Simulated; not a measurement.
# Bands by layer and vacuum level of the (111) face of CsCl-type RuSi (slab Ru8Si9)

Wanted: the bands by layer, the work function or ionisation potential, and valence spectra of the (111) face of CsCl-type RuSi (slab Ru8Si9).

Main program and level: unnamed code; DFT, PBEsol, plane-wave PAW, default files, scalar-relativistic, in the first sound run; inputs show where later runs differ.

### Step 1. The structure

Symmetry: Pm-3m, No. 221, cubic system. Conventional cell: a = 2.916 Å, b = 2.916 Å, c = 2.916 Å, α = 90.00°, β = 90.00°, γ = 90.00°. Ru has 8 Si at 2.53 Å nearest. Si has 8 Ru at 2.53 Å nearest. Farther neighbours are not listed.

### Step 2. The crystal that the slab is cut from

The crystal itself, as given and without relaxation, is the reference for what the surface changes.

Input file input.yaml:

```yaml
crystal:
  lattice:
    - [2.91612407, 0.0, 0.0]
    - [0.0, 2.91612407, 0.0]
    - [0.0, 0.0, 2.91612407]
  atoms:
    - { symbol: Ru, position: [0.0, 0.0, 0.0] }
    - { symbol: Si, position: [0.5, 0.5, 0.5] }
kpoints:
  mp_grid: { grid: [8, 8, 8] }
scf:
  occupations: { method: fermi_dirac, width: 0.05 }
  n_extra_bands: 4
hamiltonian:
  xc: pbesol
  pseudopotentials: { kind: paw }
output:
  forces: true
  stress: true
```

Launch:

```console
$ dft run input.yaml --threads 4 --pin off --max-ram 14336MiB --backend cpu --events-out ev --progress --plain --runs-dir out
```

Numbers of over 12 decimals in the logs are rounded to 6 here.

Output:

```text
scf.n_extra_bands = 4 over 10 filled bands (N_el = 20.0): the run solves 14 bands
Engine: dft, aarch64-unknown-linux-gnu
Pseudopotentials: kind: paw
Pseudopotential: Ru, paw, valence charge 16, recommended cutoff 420 eV (normal), Ru.paw
Pseudopotential: Si, paw, valence charge 4, recommended cutoff 420 eV (normal), Si.paw
Functional definition: PBEsol
  exchange = pbesol_x
  correlation = pbesol_c
Crystal: 2 atoms, lattice volume = 24.798 Å³
Basis set: ecut = 420 eV, 461 PW (Γ), exchange–correlation on 40×40×40 points (8 copies of the dense FFT grid, shifted against one another)
Bands: 14, of which v1, the nominal top of the filled ones, is band 10 counted from 1 (9 counted from 0)
Symmetry: 48 space group operations
Space group: Pm-3m (ITA 221), of the structure as read, at distance tolerance 2.9e-5 Å
k-points: 35 of 512
Non-local potential: Ru, projectors of the file, l = 0: 3, l = 1: 2, l = 2: 2, l = 3: 1
Non-local potential: Si, projectors of the file, l = 0: 2, l = 1: 2, l = 2: 2
PAW form: soft (Blöchl's): semilocal exchange-correlation on the pseudo side does not see the compensation charge
PAW frozen core: Ru, regenerated for the run's functional, and the local potential with it (the file was generated under x = pbe(κ = 0.804, μ = 0.219515), c = pbe(β = 0.066725))
PAW frozen core: Si, regenerated for the run's functional, and the local potential with it (the file was generated under x = pbe(κ = 0.804, μ = 0.219515), c = pbe(β = 0.066725))
PAW one-centre angular grid: Ru, 590 points (default); XC on 64 Gauss nodes
PAW one-centre angular grid: Si, 110 points (default); XC on 64 Gauss nodes
Initial density: superposition of atomic densities (neutral atoms: chi_scale 0, normalization atom), corrected by the library's trained network
Initial wavefunctions: pseudopotential atomic-orbital guess
Functional: x = pbesol(κ = 0.804, μ = 0.123457), c = pbesol(β = 0.046)
SCF iter   1: F=—  HF=-6439.445043 eV  |F-HF|=—  |Δ(HF+E_count)|=         —  Δρ=1.05e-2  dr2=2.94e-2  ethr=1.77e-3  ⟨swp⟩=5.2  Hψ=2755  notcnv=0
preconditioner: auto → none  [insulator: Δε(μ)=0.340 eV  Ē_g=9.027 eV  σ=0.050 eV  W_gap=0.51  n_scr=6 (ndim 8)  ℏωp=25.8 eV  f_vac=0.000  D(μ)=0.25/eV (n_scr^D=0)  ε∞_Penn≈9.2]
SCF iter   2: F=—  HF=-6439.438165 eV  |F-HF|=—  |Δ(HF+E_count)|=   6.88e-3  Δρ=2.84e-3  dr2=1.55e-3  ethr=1.47e-4  ⟨swp⟩=2.5  Hψ=1066  notcnv=0
SCF iter   3: F=—  HF=-6439.437676 eV  |F-HF|=—  |Δ(HF+E_count)|=   4.89e-4  Δρ=7.86e-4  dr2=7.83e-5  ethr=7.76e-6  ⟨swp⟩=1.7  Hψ=551  notcnv=0
SCF iter   4: F=—  HF=-6439.437696 eV  |F-HF|=—  |Δ(HF+E_count)|=   1.93e-5  Δρ=4.30e-5  dr2=3.31e-7  ethr=3.92e-7  ⟨swp⟩=2.0  Hψ=592  notcnv=0
iter 5 did not close the SCF: its close was put off for the readings that it lacked (scf_convergence_deferred on its scf_iter line)
SCF iter   5: F=-6439.437696 eV  HF=-6439.437696 eV  |F-HF|=1.10e-9  |Δ(HF+E_count)|=   3.43e-8  Δρ=8.28e-6  dr2=3.70e-9  ethr=1.66e-9  ⟨swp⟩=2.1  Hψ=837  notcnv=0
SCF iter   6: F=-6439.437696 eV  HF=-6439.437696 eV  |F-HF|=4.18e-11  |Δ(HF+E_count)|=   1.12e-9  Δρ=8.84e-7  dr2=7.40e-11  ethr=1.85e-11  ⟨swp⟩=1.9  Hψ=1511  notcnv=0
SCF 1 converged in 6 iterations: F = -6439.437696 eV  dr2 = 7.40e-11
  greatest PAW one-centre occupation: 0.999 electrons in one spin orbital (limit 2), on the Ru atom at site 0 (counted from 0), in its partial waves of l = 0
SCF converged after 6 iterations
Free energy (F): -6439.437696 eV
Harris-Foulkes:  -6439.437696 eV  (|F-HF|=4.18e-11)
Internal energy: -6439.435937 eV  (E = F + TS)
E sigma→0 (E₀):  -6439.436816 eV
Entropy (-TS):   -0.001759 eV (-0.879 meV/atom)
Fermi energy:    19.711498 eV
--- Per-component energies (eV) ---
  E_band       = -68.225437
  E_kinetic    = 563.121629
  E_local      = -1649.435990  (includes V_loc(G=0)·N_el)
  E_nonlocal   = 370.043649
  E_hartree    = 581.980234
  E_xc         = -247.641832
  E_vxc        = -290.168943  (∫ρ·V_xc dr)
  E_paw        = -3898.938897  (= ΣΔE_a)
  E_vpaw       = -225.746021  (= ΣTr[D̂ρ^β])
  E_aug_tail   = -0.000227  (compensation charges beyond the density's cutoff)
  E_ewald      = -2158.849359
  E_core_change = 0.284857  (= ΣΔE_core)
  E_smearing   = -0.001759  (= −TS)
  E_closure    = -0.000000  (closes the sum)
  Σ components = -6439.437696   (vs F -6439.437696, Δ=0.00e0)
--- Forces (eV/Å), atoms counted from 1 ---
  atom   1  Ru    -0.00000000    -0.00000000     0.00000000
  atom   2  Si     0.00000000     0.00000000     0.00000000
  max |Σ_I F_I| component: 1.52e-31 eV/Å
--- Stress (GPa, compression-positive) ---
       -2.243080       0.000000       0.000000
        0.000000      -2.243080       0.000000
        0.000000       0.000000      -2.243080
  P = ⅓ Tr σ = -2.2431 GPa (-22.431 kbar)
```

Elapsed: 0.45 s, on 4 threads of Arm Neoverse V1, shared host; peak memory 0.28 GiB.

Numbers from this step:

```yaml
free_energy: -6439.4377 eV
energy_at_zero_smearing: -6439.4368 eV
smearing_term_ts: 0.001759 eV
fermi_energy: 19.71 eV
symmetry_operations: 48
pressure: -2.243 GPa
```

At -2.2 GPa the cell is away from the equilibrium volume of this level: left free, it would shrink.

### Step 3. Relaxation

System of this step: Si9Ru8. The cell holds 17 atoms: 9 Si and 8 Ru. Its edges and angles: a = 4.124 Å, b = 4.124 Å, c = 26.469 Å, α = 90.0°, β = 90.0°, γ = 60.0°. It derives from SiRu. How the cell was made: not stoichiometric; both faces alike. Regions: L1, 1 atom (1 Si); L2, 1 atom (1 Ru); L3, 1 atom (1 Si); mid, 5 atoms (3 Si and 2 Ru); rest, 9 atoms (5 Ru and 4 Si). Vacuum lies along c.

Levels and vacuum steps follow bond lengths, so the atoms are relaxed first. 7 atoms are held to stand for the bulk.

Input file input.yaml:

```yaml
crystal:
  lattice:
    - [4.1240222094, 0.0, 0.0]
    - [2.0620111047, 3.5715079991, 0.0]
    - [0.0, 0.0, 26.4690001344]
  atoms:
    - { symbol: Si, position: [0.333333333, 0.333333333, 0.754429711] }
    - { symbol: Ru, position: [0.666666667, 0.666666667, 0.722625998] }
    - { symbol: Si, position: [0.0, 0.0, 0.690822284] }
    - { symbol: Ru, position: [0.333333333, 0.333333333, 0.65901857] }
    - { symbol: Si, position: [0.666666667, 0.666666667, 0.627214856] }
    - { symbol: Ru, position: [0.0, 0.0, 0.595411142] }
    - { symbol: Si, position: [0.333333333, 0.333333333, 0.563607428] }
    - { symbol: Ru, position: [0.666666667, 0.666666667, 0.531803714] }
    - { symbol: Si, position: [0.0, 0.0, 0.5] }
    - { symbol: Ru, position: [0.333333333, 0.333333333, 0.468196286] }
    - { symbol: Si, position: [0.666666667, 0.666666667, 0.436392572] }
    - { symbol: Ru, position: [0.0, 0.0, 0.404588858] }
    - { symbol: Si, position: [0.333333333, 0.333333333, 0.372785144] }
    - { symbol: Ru, position: [0.666666667, 0.666666667, 0.34098143] }
    - { symbol: Si, position: [0.0, 0.0, 0.309177716] }
    - { symbol: Ru, position: [0.333333333, 0.333333333, 0.277374002] }
    - { symbol: Si, position: [0.666666667, 0.666666667, 0.245570289] }
kpoints:
  mp_grid: { grid: [12, 12, 1] }
scf:
  occupations: { method: fermi_dirac, width: 0.05 }
  n_extra_bands: 14
hamiltonian:
  xc: pbesol
  pseudopotentials: { kind: paw }
output:
  forces: true
  write_potential: true
  volumetric_format: []
relax:
  f_tol: 0.03
  max_steps: 45
  constraints: [{ sites: [5, 6, 7, 8, 9, 10, 11] }]
```

Output:

```text
[...]
Crystal: 17 atoms, lattice volume = 389.861 Å³
Basis set: ecut = 420 eV, 7541 PW (Γ), exchange–correlation on 60×60×360 points (8 copies of the dense FFT grid, shifted against one another)
Bands: 96, of which v1, the nominal top of the filled ones, is band 82 counted from 1 (81 counted from 0)
Symmetry: 12 space group operations
[...]
k-points: 19 of 144
[...]
SCF iter   1: F=—  HF=-52133.714491 eV  |F-HF|=—  |Δ(HF+E_count)|=         —  Δρ=8.59e-3  dr2=5.10e-1  ethr=1.77e-3  ⟨swp⟩=10.2  Hψ=10098  notcnv=0  defer=22
[...]
SCF iter   6: F=-52133.648626 eV  HF=-52133.648624 eV  |F-HF|=1.69e-6  |Δ(HF+E_count)|=   3.22e-6  Δρ=5.35e-5  dr2=9.02e-6  ethr=1.37e-8  ⟨swp⟩=13.9  Hψ=20230  notcnv=0
SCF 1 converged in 6 iterations: F = -52133.648626 eV  dr2 = 9.02e-6
[...]
relax step   1: F+E_penalty+E_count = -52133.64862608 eV  Δ(F+E_penalty+E_count) = +0.000e0 eV  max|allowed force component| = 9.866e-1 eV/Å  Δτ_max = 0.0000 Å  (6 SCF iters, dr2 threshold 2.25e-5 eV, accepted)
[...]
iter 1 solved again at ethr=1.89e-4 eV; its pass at ethr=3.10e-3 eV (dr2=3.11e-1 eV) is discarded
[...]
SCF iter   5: F=-52133.880014 eV  HF=-52133.880029 eV  |F-HF|=1.54e-5  |Δ(HF+E_count)|=   2.03e-5  Δρ=7.81e-5  dr2=2.83e-5  ethr=3.71e-8  ⟨swp⟩=14.3  Hψ=21671  notcnv=0
SCF 2 converged in 5 iterations: F = -52133.880014 eV  dr2 = 2.83e-5
relax step   2: F+E_penalty+E_count = -52133.88001388 eV  Δ(F+E_penalty+E_count) = -2.314e-1 eV  max|allowed force component| = 5.538e-1 eV/Å  Δτ_max = 0.0859 Å  (5 SCF iters, dr2 threshold 6.08e-5 eV, accepted)
SCF iter   1: F=—  HF=-52133.956299 eV  |F-HF|=—  |Δ(HF+E_count)|=         —  Δρ=2.24e-3  dr2=6.94e-2  ethr=1.01e-3  ⟨swp⟩=4.1  Hψ=3721  notcnv=0  defer=57
[...]
SCF iter   5: F=-52133.944757 eV  HF=-52133.944767 eV  |F-HF|=1.00e-5  |Δ(HF+E_count)|=   9.63e-6  Δρ=5.35e-5  dr2=1.61e-5  ethr=1.17e-8  ⟨swp⟩=13.8  Hψ=20248  notcnv=0
SCF 3 converged in 5 iterations: F = -52133.944757 eV  dr2 = 1.61e-5
relax step   3: F+E_penalty+E_count = -52133.94475692 eV  Δ(F+E_penalty+E_count) = -6.474e-2 eV  max|allowed force component| = 1.353e-1 eV/Å  Δτ_max = 0.0863 Å  (5 SCF iters, dr2 threshold 1.92e-5 eV, accepted)
[...]
relax step   4: F+E_penalty+E_count = -52133.94474760 eV  Δ(F+E_penalty+E_count) = +9.324e-6 eV  max|allowed force component| = 2.207e-1 eV/Å  Δτ_max = 0.0452 Å  (6 SCF iters, dr2 threshold 1.14e-6 eV, rejected (line search))
[...]
relax step   5: F+E_penalty+E_count = -52133.94476739 eV  Δ(F+E_penalty+E_count) = -1.047e-5 eV  max|allowed force component| = 1.358e-1 eV/Å  Δτ_max = 0.0000 Å  (7 SCF iters, accepted)
[...]
relax step   6: F+E_penalty+E_count = -52133.94473843 eV  Δ(F+E_penalty+E_count) = +2.897e-5 eV  max|allowed force component| = 2.207e-1 eV/Å  Δτ_max = 0.0454 Å  (6 SCF iters, dr2 threshold 1.15e-6 eV, rejected (line search))
[...]
relax step   7: F+E_penalty+E_count = -52133.95120074 eV  Δ(F+E_penalty+E_count) = -6.433e-3 eV  max|allowed force component| = 5.552e-2 eV/Å  Δτ_max = 0.0224 Å  (6 SCF iters, accepted)
SCF iter   1: F=—  HF=-52133.952431 eV  |F-HF|=—  |Δ(HF+E_count)|=         —  Δρ=4.59e-4  dr2=1.81e-3  ethr=2.32e-5  ⟨swp⟩=2.4  Hψ=3427  notcnv=0  defer=59
[...]
SCF iter   6: F=-52133.952220 eV  HF=-52133.952220 eV  |F-HF|=2.80e-8  |Δ(HF+E_count)|=   2.81e-8  Δρ=4.35e-6  dr2=8.61e-8  ethr=6.10e-11  ⟨swp⟩=10.8  Hψ=17506  notcnv=0
SCF 8 converged in 6 iterations: F = -52133.952220 eV  dr2 = 8.61e-8
relax step   8: F+E_penalty+E_count = -52133.95222009 eV  Δ(F+E_penalty+E_count) = -1.019e-3 eV  max|allowed force component| = 1.161e-2 eV/Å  Δτ_max = 0.0173 Å  (6 SCF iters, accepted)
NSCF: frozen V_eff on 19 k-points
the band table was solved once a step of the walk had ended and its energy, with any forces and stress, was formed, with the checks that follow a solve (10166 applications of the Hamiltonian). They found nothing against the state; the energy, forces and stress were not computed again (output.eigenvalues in the input reference)
WARN: The output density's exchange-correlation potential varies sharply where the density is thin. Do not read a vacuum level from v_tot or v_xc, or from such a field of the output density. On a cell that repeats whose density bears no net charge and no dipole along the vacuum's axis use v_es (v_loc + v_h of the components); under efield.dipole_correction with no amplitude use v_es + v_field, which holds any externa [...]
SCF converged after 6 iterations
Free energy (F): -52133.952220 eV
[...]
Internal energy: -52133.920913 eV  (E = F + TS)
E sigma→0 (E₀):  -52133.936567 eV
Entropy (-TS):   -0.031307 eV (-1.842 meV/atom)
Fermi energy:    7.890948 eV
[...]
--- Forces (eV/Å), atoms counted from 1 ---
  atom   1  Si     0.00000000     0.00000000    -0.01160653
  atom   2  Ru     0.00000000     0.00000000     0.00442889
  atom   3  Si     0.00000000     0.00000000     0.00116203
  atom   4  Ru     0.00000000     0.00000000     0.00983435
  atom   5  Si     0.00000000    -0.00000000     0.00182075
  atom   6  Ru     0.00000000    -0.00000000    -0.29862358
  atom   7  Si     0.00000000    -0.00000000    -0.02086498
  atom   8  Ru    -0.00000000    -0.00000000    -0.16008834
  atom   9  Si    -0.00000000     0.00000000     0.00000000
  atom  10  Ru     0.00000000     0.00000000     0.16008834
  atom  11  Si    -0.00000000     0.00000000     0.02086498
  atom  12  Ru    -0.00000000     0.00000000     0.29862358
  atom  13  Si     0.00000000     0.00000000    -0.00182075
  atom  14  Ru    -0.00000000    -0.00000000    -0.00983435
  atom  15  Si     0.00000000    -0.00000000    -0.00116203
  atom  16  Ru     0.00000000    -0.00000000    -0.00442889
  atom  17  Si     0.00000000    -0.00000000     0.01160653
  max |Σ_I F_I| component: 5.72e-17 eV/Å
--- Band table (eV; the first three rows and the last of 19) ---
  k-point 0: bands = [... 78 lower, 7.6472, 7.7832, 8.5132, 8.5132, 8.6402, 9.4459, 9.7952, 10.5327, ... 10 higher]
  k-point 1: bands = [... 78 lower, 7.5995, 8.0242, 8.2129, 8.4689, 8.7935, 9.6073, 9.7959, 9.9900, ... 10 higher]
  k-point 2: bands = [... 78 lower, 7.4141, 7.9402, 8.3044, 8.3599, 8.7290, 9.0768, 9.1891, 9.3866, ... 10 higher]
  k-point 18: bands = [... 78 lower, 6.4117, 6.4298, 6.4298, 7.6049, 7.6049, 8.6938, 8.6938, 9.1438, ... 10 higher]
--- Relaxed structure (8 steps of the walk, 6 accepted, 0 SCFs on fresh bases) ---
  F+E_penalty+E_count = -52133.95222009 eV   max|allowed force component| = 1.161e-2 eV/Å
  atoms:
    - { symbol: Si, position: [0.333333, 0.333333, 0.750874] }
    - { symbol: Ru, position: [0.666667, 0.666667, 0.719287] }
    - { symbol: Si, position: [-8.627048972108344e-19, 1.7254097944216086e-18, 0.697113] }
    - { symbol: Ru, position: [0.333333, 0.333333, 0.657343] }
    - { symbol: Si, position: [0.666667, 0.666667, 0.628122] }
    - { symbol: Ru, position: [0.0, 0.0, 0.595411142] }
    - { symbol: Si, position: [0.333333, 0.333333, 0.563607428] }
    - { symbol: Ru, position: [0.666667, 0.666667, 0.531803714] }
    - { symbol: Si, position: [0.0, 0.0, 0.5] }
    - { symbol: Ru, position: [0.333333, 0.333333, 0.468196286] }
    - { symbol: Si, position: [0.666667, 0.666667, 0.436393] }
    - { symbol: Ru, position: [0.0, 0.0, 0.404588858] }
    - { symbol: Si, position: [0.333333, 0.333333, 0.371878] }
    - { symbol: Ru, position: [0.666667, 0.666667, 0.342657] }
    - { symbol: Si, position: [8.627048972107665e-19, -1.7254097944215342e-18, 0.302887] }
    - { symbol: Ru, position: [0.333333, 0.333333, 0.280713] }
    - { symbol: Si, position: [0.666667, 0.666667, 0.249126] }
```

The job ended after 94 s (4 threads; peak memory 1.4 GiB).

The steps of the relaxation:

```csv
step,energy less that of the first step (eV),largest force component (eV/Å)
1,0.0000,0.9866
2,-0.2314,0.5538
3,-0.2961,0.1353
4,-0.2961,0.2207
5,-0.2961,0.1358
6,-0.2961,0.2207
7,-0.3026,0.0555
8,-0.3036,0.0116
```

Relaxation steps 4, 6 were tried and not accepted.

The run keeps the 12 symmetry operations that it works with, so distortions that break them were not tested.

The atoms that moved most (Å):

```csv
atom,dx,dy,dz,length
Si3,0.000,0.000,0.167,0.167
Si15,0.000,0.000,-0.167,0.167
Si17,0.000,0.000,0.094,0.094
Si1,0.000,0.000,-0.094,0.094
Ru16,0.000,0.000,0.088,0.088
Ru2,0.000,0.000,-0.088,0.088
Ru4,0.000,0.000,-0.044,0.044
Ru14,0.000,0.000,0.044,0.044
```

The relaxed structure:

```cif
data_structure
_symmetry_space_group_name_H-M 'P 1'
_symmetry_Int_Tables_number 1
_cell_length_a 4.1240
_cell_length_b 4.1240
_cell_length_c 26.4690
_cell_angle_alpha 90.000
_cell_angle_beta 90.000
_cell_angle_gamma 60.000
_cell_volume 389.86
loop_
_atom_site_label
_atom_site_type_symbol
_atom_site_fract_x
_atom_site_fract_y
_atom_site_fract_z
_atom_site_occupancy
Si1 Si 0.33333 0.33333 0.75087 1
Ru2 Ru 0.66667 0.66667 0.71929 1
Si3 Si 0.00000 0.00000 0.69711 1
Ru4 Ru 0.33333 0.33333 0.65734 1
Si5 Si 0.66667 0.66667 0.62812 1
Ru6 Ru 0.00000 0.00000 0.59541 1
Si7 Si 0.33333 0.33333 0.56361 1
Ru8 Ru 0.66667 0.66667 0.53180 1
Si9 Si 0.00000 0.00000 0.50000 1
Ru10 Ru 0.33333 0.33333 0.46820 1
Si11 Si 0.66667 0.66667 0.43639 1
Ru12 Ru 0.00000 0.00000 0.40459 1
Si13 Si 0.33333 0.33333 0.37188 1
Ru14 Ru 0.66667 0.66667 0.34266 1
Si15 Si 0.00000 0.00000 0.30289 1
Ru16 Ru 0.33333 0.33333 0.28071 1
Si17 Si 0.66667 0.66667 0.24913 1
```

This step gave:

- free energy: -52133.9522 eV
- energy at zero smearing: -52133.9366 eV
- smearing term TS: 0.03131 eV
- Fermi energy: 7.891 eV
- symmetry operations: 12
- work function, upper face: 5.043 eV
- work function, lower face: 5.043 eV

The relaxation ends 18 meV an atom lower, with a largest force component of 0.012 eV/Å on the free atoms.

[end of part 1 of 4]

[Logs are printed without paths, hosts, clocks, repeated set-up lines and the standing remarks that a program may print on its own settings, such as how far it seeks lower states.]

[Hosts, paths, dates, database ids (printed as entryN), source tags and the programs' standing remarks are cut or masked in the printed files.]

[Maps of the electrostatic potential energy from the program leave out the sawtooth potential of an applied field or a dipole correction, so their vacuum need not be flat; work functions include it.]
